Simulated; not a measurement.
### TiPbS3 (model structure): optical spectrum from first principles

It takes space group Pm-3m (No. 221, cubic). The conventional cell has a = 4.773 Å, b = 4.773 Å, c = 4.773 Å, α = 90.00°, β = 90.00°, γ = 90.00°. Pb has 12 S at 3.37 Å nearest. Nearest to Ti lie 6 S at 2.39 Å. Nearest to S lie 2 Ti at 2.39 Å. Farther neighbours and most contacts between anions are not listed.

```xyz
5
Lattice="4.7728 0.0000 0.0000 0.0000 4.7728 0.0000 0.0000 0.0000 4.7728" Properties=species:S:1:pos:R:3 pbc="T T T"
Pb    0.0000    0.0000    0.0000
Ti    2.3864    2.3864    2.3864
S     2.3864    2.3864    0.0000
S     2.3864    0.0000    2.3864
S     0.0000    2.3864    2.3864
```

| Property | Result |
| --- | --- |
| method | DFT, PBE, plane-wave PAW, default files, scalar-relativistic, independent-particle optical response without local fields (and 2 further levels or steps) |
| program | unnamed code |
| settings of one run | response mesh 8×8×8, line width 0.1 eV, carrier damping 0.05 eV, cutoff 420 eV, Fermi-Dirac occupations, smearing width 0.1 eV, geometry relaxed |
| cost | 3 runs, 35 s in all on 2 threads of AMD EPYC 9R45, shared host (the runs of this entry) |
| notes | The structure was built from a prototype and need not be the compound’s stable phase. The program’s warnings: optics on partly filled bands. The Fermi-Dirac width of 0.1 eV acts as an electron temperature of 1200 K in the carriers’ term. In the base run ε includes the program’s bounded estimate of what the bands above those summed add. Along x the bare Drude plasma energy is 2.2 eV; Re ε first rises through zero at 0.47 eV, far lower, because interband transitions screen the carriers. Im ε is 3.4 there, so the loss peak at that energy is weak. The run has no spin polarisation; magnetic order or correlation, untested here, could change the spectrum. Spin-orbit coupling is left out although heavy atoms are present. |
| gap on the path | 0 eV |
| main peak of the optical conductivity above 1 eV, first axis | 1.63 eV |
| Drude plasma energy, first axis | 2.19 eV |

At this level (PBE, independent particles) TiPbS3 is a metal with a Drude plasma energy of 2.2 eV; it reflects 50 % at 550 nm. The cell shrank by 7.0 % in volume.

[Logs are printed without paths, hosts, clocks, repeated set-up lines and the standing remarks that a program may print on its own settings, such as how far it seeks lower states.]

[Hosts, paths, dates, database ids (printed as entryN), source tags and the programs' standing remarks are cut or masked in the printed files.]
